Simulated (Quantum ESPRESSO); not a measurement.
```
Wannier-interpolated electron–phonon scattering in Au (Fm-3m)
1.0
     0.00000    2.01805    2.01805
     2.01805    0.00000    2.01805
     2.01805    2.01805    0.00000
Au
1
Direct
  0.00000 0.00000 0.00000
# method: DFT LDA, scalar-relativistic, plane waves, PseudoDojo 0.4.1 norm-conserving pseudopotentials
# program: Quantum ESPRESSO 7.5
# settings of one run: cutoff 870.8 eV, cold occupations, smearing width 0.2721 eV, n Wannier 9, projections Au: s;p;d, frozen window top 2.5 eV over the Fermi level, coarse k mesh 8×8×8, 4×4×4 q-mesh, 12×12×12 k-mesh, fine q mesh 20×20×20, fine mesh 40×40×40, delta width 0 eV; 0 is adaptive, window 0.32 eV, temperatures (150, 200, 273, 300, 400, 500) K
# cost: 14 runs, 2 h in all on 8 MPI ranks of Arm Neoverse N1, shared host (the runs of this entry)
# notes: The last refinement of the mesh moved the resistivity by 24 %, so it is not converged, and no rank of the meshes against a measured value means much. N(E_F) runs from 0.069 to 0.14 states/eV a spin over these sums; λ is quoted for fine k 32×32×32, q 16×16×16, width 0.1 eV, and it is not converged. Between 150 and 500 K the resistivity rises by a factor of 2.70, against 3.33 for a straight line through the origin; phonon scattering should fall faster than that line on cooling, so the temperature dependence is not converged. Spin–orbit coupling is left out, though Au is heavy. The q mesh of ph.x (4×4×4), the k mesh and smearing of the ground state (12×12×12) and EPW’s coarse k mesh (8×8×8) were not varied. Only scattering by harmonic phonons counts; impurities, grain boundaries and thermal expansion are left out, and μ* is typed.
# Wannier functions, band error: 9 functions; 6 meV r.m.s.
# coupling constant λ, fine k 32×32×32, q 16×16×16, width 0.1 eV, window 0.41 eV: 0.138
# ħω_log: 9.33 meV
# Tc at μ* = 0.13, Allen–Dynes: under 1 mK
# resistivity at 300 K, 24×24×24: 1.55 μΩ cm
# resistivity at 300 K, 32×32×32: 2.90 μΩ cm
# resistivity at 300 K, 40×40×40: 2.21 μΩ cm
```

[The logs of pw.x and epw.x are selected lines.]

[Logs are printed without paths, hosts, clocks, repeated set-up lines and the standing remarks that a program may print on its own settings, such as how far it seeks lower states.]

[Hosts, paths, dates, database ids (printed as entryN), source tags and the programs' standing remarks are cut or masked in the printed files.]
